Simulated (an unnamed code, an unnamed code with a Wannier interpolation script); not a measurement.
An input for the unnamed code (CaSnO3 (R-3)):

```yaml
crystal:
  lattice:
    - [2.7435189152, 1.5839713842, 5.0955018022]
    - [-2.7435189152, 1.5839713842, 5.0955018022]
    - [0.0, -3.1679427685, 5.0955018022]
  atoms:
    - { symbol: Ca, position: [0.6382321708, 0.6382321708, 0.6382321708] }
    - { symbol: Ca, position: [0.3617678292, 0.3617678292, 0.3617678292] }
    - { symbol: Sn, position: [0.8458427573, 0.8458427573, 0.8458427573] }
    - { symbol: Sn, position: [0.1541572427, 0.1541572427, 0.1541572427] }
    - { symbol: O, position: [0.7909799482, 0.0357120763, 0.4445646786] }
    - { symbol: O, position: [0.0357120763, 0.4445646786, 0.7909799482] }
    - { symbol: O, position: [0.4445646786, 0.7909799482, 0.0357120763] }
    - { symbol: O, position: [0.2090200518, 0.9642879237, 0.5554353214] }
    - { symbol: O, position: [0.9642879237, 0.5554353214, 0.2090200518] }
    - { symbol: O, position: [0.5554353214, 0.2090200518, 0.9642879237] }
kpoints:
  mp_grid: { grid: [4, 4, 4] }
hamiltonian:
  xc: lda
scf:
  occupations: { method: fixed }
gw:
  n_empty_bands: 257
  ecut_chi: 90
  qp_bands: [v18, c2]
  screening: { model: godby_needs }
```

```sh
dft run input.yaml --threads 3 --pin off --max-ram 92160MiB --backend cuda --events-out ev --progress --plain --runs-dir out --devices 1 --max-vram 13GiB
```

Question: How long will it take on 1 × NVIDIA H100 80GB HBM3 (shared by 6 runs) with 3 threads of AMD EPYC 7R13 (Zen 3), shared host, and how much memory?

It took 2.5 min; on shared hardware allow 76 s to 5.1 min. Peak host memory was 2.0 GiB. The sizes that set the cost: 2579 plane waves a state, 14 irreducible k points, 299 bands summed, 277 plane waves in the screening and 7 SCF cycles.

The screening grows as filled bands × empty bands × pairs of k points, times the square of the screening basis for the matrix.

[Paths, hosts, dates, memory and timing lines, banners, echoed tables and standing remarks are left out of the program output.]

[Logs are printed without paths, hosts, clocks, repeated set-up lines and the standing remarks that a program may print on its own settings, such as how far it seeks lower states.]

[Runs of the session that timed out or met a known fault of the program may be left out.]

[Hosts, paths, dates, database ids (printed as entryN), source tags and the programs' standing remarks are cut or masked in the printed files.]
